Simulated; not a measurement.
# MnTlCl3: parallel and opposed starts

Wanted: the moments of MnTlCl3 and the energy of each order that was tried.

Method: PBEsol with U = 3.2 eV on Mn d; plane-wave spin-polarised DFT, collinear, default PAW files, self-consistent single point.

## 1. Set-up

Symmetry: Pm-3m, No. 221, cubic system. Conventional cell: a = 5.069 Å, b = 5.069 Å, c = 5.069 Å, α = 90.00°, β = 90.00°, γ = 90.00°. Nearest to Mn lie 6 Cl at 2.53 Å. Tl has 12 Cl at 3.58 Å nearest. Cl has 2 Mn at 2.53 Å nearest. Farther neighbours and most contacts between anions are not listed.

Structure file:

```cif
data_structure
_symmetry_space_group_name_H-M 'Pm-3m'
_symmetry_Int_Tables_number 221
_cell_length_a 5.0693
_cell_length_b 5.0693
_cell_length_c 5.0693
_cell_angle_alpha 90.000
_cell_angle_beta 90.000
_cell_angle_gamma 90.000
_cell_volume 130.27
loop_
_atom_site_label
_atom_site_type_symbol
_atom_site_symmetry_multiplicity
_atom_site_Wyckoff_symbol
_atom_site_fract_x
_atom_site_fract_y
_atom_site_fract_z
_atom_site_occupancy
Mn1 Mn 1 b 0.50000 0.50000 0.50000 1
Tl1 Tl 1 a 0.00000 0.00000 0.00000 1
Cl1 Cl 3 c 0.00000 0.50000 0.50000 1
```

## 2. Run 1 (ferro +)

The density is converged from the given moments; the state reached depends on that start.

All moments start parallel, the simplest order.

Input file input.yaml:

```yaml
crystal:
  lattice:
    - [5.069273, 0.0, 0.0]
    - [0.0, 5.069273, 0.0]
    - [0.0, 0.0, 5.069273]
  atoms:
    - { symbol: Mn, position: [0.5, 0.5, 0.5], spin: 4.5 }
    - { symbol: Tl, position: [0.0, 0.0, 0.0] }
    - { symbol: Cl, position: [0.0, 0.5, 0.5] }
    - { symbol: Cl, position: [0.5, 0.5, 0.0] }
    - { symbol: Cl, position: [0.5, 0.0, 0.5] }
magnetization:
  spin_polarized: true
kpoints:
  mp_grid: { grid: [6, 6, 6] }
hamiltonian:
  xc: pbesol
  hubbard:
    sites: [{ species: Mn, l: d, u_eff: 3.2 }]
    projectors: ortho-atomic
scf:
  occupations: { method: fermi_dirac, width: 0.1 }
checkpoint:
  write: ground.run
  compress: false
  write_wavefunctions: false
  write_every: 100000
```

On the command line:

```
$ dft run input.yaml --threads 4 --pin off --max-ram 8192MiB --backend cpu --events-out ev --progress --plain --runs-dir out
```

Numbers of over 12 decimals in the logs are rounded to 6 here.

The program printed:

```text
Engine: dft, aarch64-unknown-linux-gnu
Pseudopotentials: kind: paw
Pseudopotential: Mn, paw, valence charge 15, recommended cutoff 420 eV (normal), Mn.paw
Pseudopotential: Tl, paw, valence charge 13, recommended cutoff 420 eV (normal), Tl.paw
Pseudopotential: Cl, paw, valence charge 7, recommended cutoff 420 eV (normal), Cl.paw
Functional definition: PBEsol
  exchange = pbesol_x
  correlation = pbesol_c
Crystal: 5 atoms, lattice volume = 130.268 Å³
Basis set: ecut = 420 eV, 2517 PW (Γ)
Bands: 33, of which v1, the nominal top of the filled ones, is band 25 counted from 1 (24 counted from 0)
Symmetry: 48 space group operations
Space group: Pm-3m (ITA 221), of the structure as read, at distance tolerance 5.1e-5 Å
Magnetic group: BNS 221.92 (UNI 1594), of the structure as read, at distance tolerance 5.1e-5 Å
k-points: 20 of 216
Non-local potential: Mn, projectors of the file, l = 0: 3, l = 1: 2, l = 2: 3, l = 3: 1
Non-local potential: Tl, projectors of the file, l = 0: 2, l = 1: 2, l = 2: 2, l = 3: 1
Non-local potential: Cl, projectors of the file, l = 0: 2, l = 1: 2, l = 2: 2
PAW form: soft (Blöchl's): semilocal exchange-correlation on the pseudo side does not see the compensation charge
PAW frozen core: Mn, regenerated for the run's functional, and the local potential with it (the file was generated under x = pbe(κ = 0.804, μ = 0.219515), c = pbe(β = 0.066725))
PAW frozen core: Tl, regenerated for the run's functional, and the local potential with it (the file was generated under x = pbe(κ = 0.804, μ = 0.219515), c = pbe(β = 0.066725))
PAW frozen core: Cl, regenerated for the run's functional, and the local potential with it (the file was generated under x = pbe(κ = 0.804, μ = 0.219515), c = pbe(β = 0.066725))
PAW one-centre angular grid: Mn, 590 points (default); XC on 64 Gauss nodes
PAW one-centre angular grid: Tl, 590 points (default); XC on 64 Gauss nodes
PAW one-centre angular grid: Cl, 110 points (default); XC on 64 Gauss nodes
Initial density: superposition of atomic densities (chi_scale 0.1, normalization cell, long waves kept (reshape's long-wave potential 0.03 eV rms))
Starting moments: Σ|m| = 4.5 μB on 1 of 5 sites
Initial wavefunctions: pseudopotential atomic-orbital guess
Functional: x = pbesol(κ = 0.804, μ = 0.123457), c = pbesol(β = 0.046)
SCF iter   1: F=—  HF=-18354.899308 eV  |F-HF|=—  |Δ(HF+E_count)|=         —  Δρ=1.36e-1 (↑5.44e-2 ↓1.36e-1)  dr2=5.79e1  dr2_m=2.09e0  M=3.883 μB ∫|m|=3.883 μB  β_m=0.30  ethr=3.10e-3  ⟨swp⟩=6.3  Hψ=5452  notcnv=0
preconditioner: auto → Kerker (q_TF=auto, 2.318 Å⁻¹)  [metal: Δε(μ)=0.015 eV  Ē_g=10.922 eV  σ=0.100 eV  W_gap=0.04  n_scr=26 (ndim 8)  ℏωp=20.8 eV  f_vac=0.008  D(μ)=8.95/eV (n_scr^D=92)]
spin=Collinear: Kerker preconditioning applied to the charge; magnetization (m = ρ↑ − ρ↓) channel mixes plain (no charge-response kernel on spin).
SCF iter   2: F=—  HF=-18350.971680 eV  |F-HF|=—  |Δ(HF+E_count)|=    3.93e0  Δρ=3.30e-2 (↑2.08e-2 ↓3.30e-2)  dr2=1.15e0  dr2_m=5.16e-1  M=5.000 μB ∫|m|=5.000 μB  β_m=1.00  ethr=3.10e-3  ⟨swp⟩=3.7  Hψ=3406  notcnv=0  defer=71
preconditioner: auto → Resta (q_TF=auto, 2.318 Å⁻¹)  ε∞=4.2  [insulator: Δε(μ)=1.706 eV  Ē_g=11.558 eV  σ=0.100 eV  W_gap=1.00  n_scr=26 (ndim 8)  ℏωp=20.8 eV  f_vac=0.005  D(μ)=0.00/eV (n_scr^D=0)  ε∞_Penn≈4.2]
spin=Collinear: Resta preconditioning applied to the charge; magnetization (m = ρ↑ − ρ↓) channel mixes plain (no charge-response kernel on spin).
SCF iter   3: F=—  HF=-18350.796012 eV  |F-HF|=—  |Δ(HF+E_count)|=   1.76e-1  Δρ=1.12e-2 (↑9.66e-3 ↓1.12e-2)  dr2=4.52e-1  dr2_m=8.28e-3  M=5.000 μB ∫|m|=5.000 μB  β_m=1.00  ethr=2.36e-3  ⟨swp⟩=2.8  Hψ=2607  notcnv=0  defer=17
SCF iter   4: F=—  HF=-18350.881000 eV  |F-HF|=—  |Δ(HF+E_count)|=   8.50e-2  Δρ=6.59e-3 (↑6.59e-3 ↓2.47e-3)  dr2=6.96e-2  dr2_m=1.31e-2  M=5.000 μB ∫|m|=5.000 μB  β_m=0.30  ethr=9.23e-4  ⟨swp⟩=3.1  Hψ=3106  notcnv=0  defer=23
Mixer restart at iter 4: flushing history
spin-set hold released at iteration 4 (site moments contracting): the magnetisation degrees of freedom join the quasi-Newton model from the next iteration; the mixer history was flushed
SCF iter   5: F=—  HF=-18350.973757 eV  |F-HF|=—  |Δ(HF+E_count)|=   9.28e-2  Δρ=3.11e-3 (↑3.11e-3 ↓2.39e-3)  dr2=2.88e-2  dr2_m=4.31e-3  M=5.000 μB ∫|m|=5.000 μB  β_m=0.58  ethr=1.42e-4  ⟨swp⟩=2.1  Hψ=2301  notcnv=0  defer=23
SCF iter   6: F=—  HF=-18351.077819 eV  |F-HF|=—  |Δ(HF+E_count)|=   1.04e-1  Δρ=1.77e-3 (↑1.77e-3 ↓7.35e-4)  dr2=5.38e-3  dr2_m=1.14e-3  M=5.000 μB ∫|m|=5.000 μB  β_m=0.58  ethr=5.87e-5  ⟨swp⟩=2.0  Hψ=2412  notcnv=0  defer=23
SCF iter   7: F=—  HF=-18351.078520 eV  |F-HF|=—  |Δ(HF+E_count)|=   7.01e-4  Δρ=3.27e-4 (↑3.20e-4 ↓3.27e-4)  dr2=8.10e-4  dr2_m=3.56e-5  M=5.000 μB ∫|m|=5.000 μB  β_m=0.79  ethr=1.10e-5  ⟨swp⟩=2.0  Hψ=2449  notcnv=0  defer=23
SCF iter   8: F=—  HF=-18351.078655 eV  |F-HF|=—  |Δ(HF+E_count)|=   1.35e-4  Δρ=6.69e-5 (↑6.69e-5 ↓6.11e-5)  dr2=3.57e-5  dr2_m=7.47e-7  M=5.000 μB ∫|m|=5.000 μB  β_m=0.90  ethr=1.65e-6  ⟨swp⟩=2.2  Hψ=1851  notcnv=0  defer=23
SCF iter   9: F=—  HF=-18351.078673 eV  |F-HF|=—  |Δ(HF+E_count)|=   1.81e-5  Δρ=1.61e-5 (↑1.33e-5 ↓1.61e-5)  dr2=1.05e-6  dr2_m=8.62e-8  M=5.000 μB ∫|m|=5.000 μB  β_m=0.89  ethr=7.29e-8  ⟨swp⟩=2.0  Hψ=2057  notcnv=0  defer=23
SCF iter  10: F=—  HF=-18351.078673 eV  |F-HF|=—  |Δ(HF+E_count)|=   5.46e-7  Δρ=7.24e-6 (↑7.24e-6 ↓3.89e-6)  dr2=1.14e-7  dr2_m=8.50e-9  M=5.000 μB ∫|m|=5.000 μB  β_m=0.95  ethr=2.15e-9  ⟨swp⟩=2.0  Hψ=1921  notcnv=0  defer=23
SCF iter  11: F=-18351.078673 eV  HF=-18351.078673 eV  |F-HF|=1.35e-8  |Δ(HF+E_count)|=   1.25e-7  Δρ=1.61e-6 (↑1.61e-6 ↓1.45e-6)  dr2=1.47e-8  dr2_m=3.44e-11  M=5.000 μB ∫|m|=5.000 μB  ethr=2.04e-10  ⟨swp⟩=2.0  Hψ=2460  notcnv=0
SCF 1 converged in 11 iterations: F = -18351.078673 eV  dr2 = 1.47e-8
  greatest PAW one-centre occupation: 1.003 electrons in one spin orbital (limit 2), on the Mn atom at site 0 (counted from 0), in its partial waves of l = 1
SCF converged after 11 iterations
Magnetization: 5.0000 μB (27.0000 up, 22.0000 down)
Absolute magnetization: 5.0000 μB (∫|ρ↑−ρ↓|, with the PAW one-centre terms)
Spin contamination: 0.0086 ħ² per cell (⟨S²⟩ above its minimum at these occupations)
Per-site moments (μB) at R_I (Å): [(4.474232, 1.04553755625), (0.00157511, 1.478613), (0.043296, 1.04553755625), (0.043296, 1.04553755625), (0.043296, 1.04553755625)]
Free energy (F): -18351.078673 eV
Harris-Foulkes:  -18351.078673 eV  (|F-HF|=1.35e-8)
Internal energy: -18351.078672 eV  (E = F + TS)
E sigma→0 (E₀):  -18351.078673 eV
Entropy (-TS):   -0.000001 eV (-0.000 meV/atom)
Fermi energy:    5.915438 eV
--- Per-component energies (eV) ---
  E_band       = -477.185267
  E_kinetic    = 1108.473468
  E_local      = -4663.706654  (includes V_loc(G=0)·N_el)
  E_nonlocal   = 662.412266
  E_hartree    = 1818.944171
  E_xc         = -654.435834
  E_vxc        = -644.151874  (∫ρ·V_xc dr)
  E_hubbard    = 0.440159  (on-site DFT+U / exact-exchange correction)
  E_vhub       = -7.527879  (the Hubbard potential's part of the band-sum identity)
  E_paw        = -13218.528059  (= ΣΔE_a)
  E_vpaw       = -570.575510  (= ΣTr[D̂ρ^β])
  E_aug_tail   = 0.000304  (compensation charges beyond the density's cutoff)
  E_ewald      = -3405.121705
  E_core_change = 0.443212  (= ΣΔE_core)
  E_smearing   = -0.000001  (= −TS)
  E_closure    = -0.000000  (closes the sum)
  Σ components = -18351.078673   (vs F -18351.078673, Δ=0.00e0)
Occupation matrices written to <dir>
```

Elapsed: 3.5 s, on 4 threads of Arm Neoverse V1, shared host; peak memory 0.54 GiB; 13 s of CPU time.

Site moment by atom:

| atom | site moment (μB) |
| --- | --- |
| Mn1 | 4.47 |
| Tl2 | 0.00 |
| Cl3 | 0.04 |
| Cl4 | 0.04 |
| Cl5 | 0.04 |

The run ends ferromagnetic, with moments up to 4.47 μB.

## 3. Order 2, typed as antiferro q=(1/2,1/2,1/2) +−

Wavevectors q are in fractions of the reciprocal vectors of the first cell as typed.

Now an order with opposed moments, at the same cutoff and smearing.

The shells start from the occupation matrices of the lowest run so far, in the hope that the orders share one orbital state.

This order needs a doubled cell of 10 atoms.

Input file input.yaml:

```yaml
crystal:
  lattice:
    - [10.138546, 0.0, 0.0]
    - [5.069273, 5.069273, 0.0]
    - [5.069273, 0.0, 5.069273]
  atoms:
    - { symbol: Mn, position: [0.75, 0.5, 0.5], spin: 4.5 }
    - { symbol: Mn, position: [0.25, 0.5, 0.5], spin: -4.5 }
    - { symbol: Tl, position: [0.0, 0.0, 0.0] }
    - { symbol: Tl, position: [0.5, 0.0, 0.0] }
    - { symbol: Cl, position: [0.5, 0.5, 0.5] }
    - { symbol: Cl, position: [0.0, 0.5, 0.5] }
    - { symbol: Cl, position: [0.0, 0.5, 0.0] }
    - { symbol: Cl, position: [0.5, 0.5, 0.0] }
    - { symbol: Cl, position: [0.0, 0.0, 0.5] }
    - { symbol: Cl, position: [0.5, 0.0, 0.5] }
magnetization:
  spin_polarized: true
kpoints:
  mp_grid: { grid: [3, 6, 6] }
hamiltonian:
  xc: pbesol
  hubbard:
    occupation_matrices:
      a0_more:
        matrix:
          - [0.9925, 0.0, 0.0, 0.0, 0.0]
          - [0.0, 0.998, 0.0, 0.0, 0.0]
          - [0.0, 0.0, 0.998, 0.0, 0.0]
          - [0.0, 0.0, 0.0, 0.9925, 0.0]
          - [0.0, 0.0, 0.0, 0.0, 0.998]
      a0_less:
        matrix:
          - [0.094, 0.0, 0.0, 0.0, 0.0]
          - [0.0, 0.0291, 0.0, 0.0, 0.0]
          - [0.0, 0.0, 0.0291, 0.0, 0.0]
          - [0.0, 0.0, 0.0, 0.094, 0.0]
          - [0.0, 0.0, 0.0, 0.0, 0.0291]
    sites:
      - { site: 0, l: d, u_eff: 3.2, starting_ns: [{ spin: up, occupation_matrix: a0_more }, { spin: down, occupation_matrix: a0_less }] }
      - { site: 1, l: d, u_eff: 3.2, starting_ns: [{ spin: up, occupation_matrix: a0_less }, { spin: down, occupation_matrix: a0_more }] }
    projectors: ortho-atomic
scf:
  occupations: { method: fermi_dirac, width: 0.1 }
  lower_state_search: "off"
checkpoint:
  write: ground.run
  compress: false
  write_wavefunctions: false
  write_every: 100000
```

The program printed:

```text
[...]
Crystal: 10 atoms, lattice volume = 260.536 Å³
Basis set: ecut = 420 eV, 5029 PW (Γ)
Bands: 65, of which v1, the nominal top of the filled ones, is band 49 counted from 1 (48 counted from 0)
Symmetry: 48 space group operations
[...]
k-points: 10 of 108
[...]
Starting moments: Σ|m| = 9 μB on 2 of 10 sites
Starting magnetic order: antiferromagnet; a translation exchanges its spin sublattices: spin-degenerate at every k-point
[...]
SCF iter   1: F=—  HF=-36710.177255 eV  |F-HF|=—  |Δ(HF+E_count)|=         —  Δρ=9.81e-2 (↑9.81e-2 ↓9.81e-2)  dr2=1.05e2  dr2_m=3.51e0  M=0.000 μB ∫|m|=6.091 μB  β_m=0.30  ethr=3.10e-3  ⟨swp⟩=6.1  Hψ=2425  notcnv=0  defer=15
[...]
SCF iter  11: F=-36702.229788 eV  HF=-36702.229787 eV  |F-HF|=3.61e-8  |Δ(HF+E_count)|=   3.74e-7  Δρ=1.44e-6 (↑1.44e-6 ↓1.44e-6)  dr2=3.29e-8  dr2_m=4.74e-11  M=0.000 μB ∫|m|=9.587 μB  ethr=1.02e-10  ⟨swp⟩=2.8  Hψ=1221  notcnv=0
SCF 1 converged in 11 iterations: F = -36702.229788 eV  dr2 = 3.29e-8
[...]
SCF converged after 11 iterations
Magnetization: 0.0000 μB (49.0000 up, 49.0000 down)
Absolute magnetization: 9.5905 μB (∫|ρ↑−ρ↓|, with the PAW one-centre terms)
[...]
Per-site moments (μB) at R_I (Å): [(4.423456, 1.04553755625), (-4.423456, 1.04553755625), (-5.844580486495099e-16, 1.478613), (5.8445804864951065e-16, 1.478613), (2.752255687257108e-16, 1.04553755625), (-1.1499327264138017e-16, 1.045538), (-3.8128686262836695e-17, 1.04553755625), (3.8128686262836726e-17, 1.04553755625), (6.742739570419397e-18, 1.04553755625), (-6.7427395704193985e-18, 1.04553755625)]
Free energy (F): -36702.229788 eV
[...]
Internal energy: -36702.229788 eV  (E = F + TS)
E sigma→0 (E₀):  -36702.229788 eV
Fermi energy:    5.673813 eV
[...]
--- Specified on-site occupations, and those of the state reported ---
  electrons in the specified blocks: 10.5086 specified, 10.5584 found
  site 0 (l=d) ↓: largest change of an orbital's occupation 0.0127; electrons 0.2753 specified, 0.3027 found; spectral distance 0.0181
  site 1 (l=d) ↑: largest change of an orbital's occupation 0.0127; electrons 0.2753 specified, 0.3027 found; spectral distance 0.0181
[...]
Occupation matrices written to <dir>
```

Wall time 4.1 s (4 threads); peak memory 0.93 GiB; 15 s of CPU time.

Site moment by atom:

| atom | site moment (μB) |
| --- | --- |
| Mn1 | 4.42 |
| Mn2 | -4.42 |
| Tl3 | 0.00 |
| Tl4 | 0.00 |
| Cl5 | 0.00 |
| Cl6 | 0.00 |
| Cl7 | 0.00 |
| Cl8 | 0.00 |
| Cl9 | 0.00 |
| Cl10 | 0.00 |

The run ends antiferromagnetic, with moments up to 4.42 μB, 7.24 meV an atom below the first run in free energy.

## 4. Start 3: antiferro q=(0,0,1/2) +−

The density is converged from the given moments; the state reached depends on that start.

The shells start from the occupation matrices of the lowest run so far, in the hope that the orders share one orbital state.

This order needs a doubled cell of 10 atoms.

This run holds the same structure in another cell (a 10.139 → 5.069 Å, b 7.169 → 5.069 Å, c 7.169 → 10.139 Å, α 60.0 → 90.0°, β 45.0 → 90.0°, γ 45.0 → 90.0°).

Input file input.yaml:

```yaml
crystal:
  lattice:
    - [5.069273, 0.0, 0.0]
    - [0.0, 5.069273, 0.0]
    - [0.0, 0.0, 10.138546]
  atoms:
    - { symbol: Mn, position: [0.5, 0.5, 0.25], spin: 4.5 }
    - { symbol: Mn, position: [0.5, 0.5, 0.75], spin: -4.5 }
    - { symbol: Tl, position: [0.0, 0.0, 0.0] }
    - { symbol: Tl, position: [0.0, 0.0, 0.5] }
    - { symbol: Cl, position: [0.0, 0.5, 0.25] }
    - { symbol: Cl, position: [0.0, 0.5, 0.75] }
    - { symbol: Cl, position: [0.5, 0.5, 0.0] }
    - { symbol: Cl, position: [0.5, 0.5, 0.5] }
    - { symbol: Cl, position: [0.5, 0.0, 0.25] }
    - { symbol: Cl, position: [0.5, 0.0, 0.75] }
magnetization:
  spin_polarized: true
kpoints:
  mp_grid: { grid: [6, 6, 3] }
hamiltonian:
  xc: pbesol
  hubbard:
    occupation_matrices:
      a0_more:
        matrix:
          - [0.9913, 0.0, 0.0, 0.0, 0.0]
          - [0.0, 0.998, 0.0, 0.0, 0.0]
          - [0.0, 0.0, 0.998, 0.0, 0.0]
          - [0.0, 0.0, 0.0, 0.9913, 0.0]
          - [0.0, 0.0, 0.0, 0.0, 0.998]
      a0_less:
        matrix:
          - [0.1067, 0.0, 0.0, 0.0, 0.0]
          - [0.0, 0.0297, 0.0, 0.0, 0.0]
          - [0.0, 0.0, 0.0297, 0.0, 0.0]
          - [0.0, 0.0, 0.0, 0.1067, 0.0]
          - [0.0, 0.0, 0.0, 0.0, 0.0297]
    sites:
      - { site: 0, l: d, u_eff: 3.2, starting_ns: [{ spin: up, occupation_matrix: a0_more }, { spin: down, occupation_matrix: a0_less }] }
      - { site: 1, l: d, u_eff: 3.2, starting_ns: [{ spin: up, occupation_matrix: a0_less }, { spin: down, occupation_matrix: a0_more }] }
    projectors: ortho-atomic
scf:
  occupations: { method: fermi_dirac, width: 0.1 }
  lower_state_search: "off"
checkpoint:
  write: ground.run
  compress: false
  write_wavefunctions: false
  write_every: 100000
```

The program printed:

```text
[...]
Crystal: 10 atoms, lattice volume = 260.536 Å³
Basis set: ecut = 420 eV, 5077 PW (Γ)
Bands: 65, of which v1, the nominal top of the filled ones, is band 49 counted from 1 (48 counted from 0)
Symmetry: 16 space group operations
[...]
k-points: 20 of 108
[...]
Starting moments: Σ|m| = 9 μB on 2 of 10 sites
[...]
Free energy (F): -36702.188268 eV
[...]
Internal energy: -36702.188267 eV  (E = F + TS)
E sigma→0 (E₀):  -36702.188267 eV
Entropy (-TS):   -0.000000 eV (-0.000 meV/atom)
Fermi energy:    6.019210 eV
[...]
--- Specified on-site occupations, and those of the state reported ---
  electrons in the specified blocks: 10.5582 specified, 10.5283 found
[...]
Occupation matrices written to <dir>
[key lines of the parts left out:]
SCF converged after 11 iterations
Magnetization: 0.0000 μB (49.0000 up, 49.0000 down)
```

Run time: 7.6 s. Hardware: 4 threads; peak memory 1.1 GiB; 29 s of CPU time.

Site moment by atom:

| atom | site moment (μB) |
| --- | --- |
| Mn1 | 4.45 |
| Mn2 | -4.45 |
| Tl3 | 0.00 |
| Tl4 | 0.00 |
| Cl5 | 0.04 |
| Cl6 | -0.04 |
| Cl7 | 0.00 |
| Cl8 | 0.00 |
| Cl9 | 0.04 |
| Cl10 | -0.04 |

The run ends antiferromagnetic, with moments up to 4.45 μB, 3.09 meV an atom below the first run in free energy.

(Continued in part 2 of 2.)

[Logs and program files are shortened in this print: banners, set-up blocks, solver, clock and traceback lines can be left out without a mark of their own.]

[Logs are printed without paths, hosts, clocks, repeated set-up lines and the standing remarks that a program may print on its own settings, such as how far it seeks lower states.]

[Hosts, paths, dates, database ids (printed as entryN), source tags and the programs' standing remarks are cut or masked in the printed files.]

[Where a cell is said to come from a database of computed structures, the database is the Materials Project.]
